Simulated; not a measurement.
## GaN (F-43m): energy less the reference against strain, fitted and tested on a withheld row

System: GaN (F-43m), 1 N and 1 Ga in the cell. From the study “GaN (F-43m): modes against biaxial strain in the (111) plane”.

Method: DFT PBE, scalar-relativistic, plane waves, PAW; PAW set soft_1. Settings shared by all rows: cutoff 420 eV. Only the zone centre was solved, so an instability at another wavevector cannot show here.

Stress is positive in compression; energies are extrapolated to zero smearing, and E0 is that at rest; the axis is the normal of the plane; the edges not held and the atoms are relaxed in each cell.

Results; the value marked ? is withheld:

```csv
strain (%),energy less the reference (meV/atom)
-4,52.35
-3,28.86
-2,?
-1,3.07
0,0.00
1,2.92
2,11.46
3,25.19
4,43.70
```

Q: Choose a law, fit it, and give the withheld energy less the reference (strain = -2 %).

**Law.** Counted from rest, the energy starts with the square of the strain, and a cubic term holds the first anharmonic part. In symbols, E = c2 x² + c3 x³, x in %, with energy less the reference in meV/atom.

**Fit.** Least squares on 7 rows gives c2 = 3.0018 and c3 = -0.067643.

```csv
strain (%),computed,fit,computed − fit
-4,52.35,52.358,-0.008
-3,28.86,28.843,0.017
-1,3.07,3.069,0.001
1,2.92,2.934,-0.014
2,11.46,11.466,-0.006
3,25.19,25.190,0.000
4,43.70,43.700,0.000
```

The cubic term is negative, so stretching costs less than compression of the same size.

**Prediction.** At strain = -2 % the law predicts 12.548 meV/atom. The computed value is 12.56 meV/atom, 0.012 above the prediction. The row lies between fitted rows, so this is an interpolation. The miss is 1.3 times the rms residual of the fit, 0.009.

Wall times in the study that this comes from, which may hold more runs than are used here (PBE, GaN, 2 atoms, cutoff 420 eV), all on 4 threads of Arm Neoverse V2, shared host:

| run | k-mesh | runs | wall time |
| --- | --- | --- | --- |
| cell relaxation | 10×10×10 | 1 | 3.2 s |
| cell relaxation | 16×16×16 | 9 | 2.5 to 20 s each |
| DFPT phonons | 16×16×16 | 9 | 37 to 52 s each |

[Logs are printed without paths, hosts, clocks, repeated set-up lines and the standing remarks that a program may print on its own settings, such as how far it seeks lower states.]

[Hosts, paths, dates, database ids (printed as entryN), source tags and the programs' standing remarks are cut or masked in the printed files.]
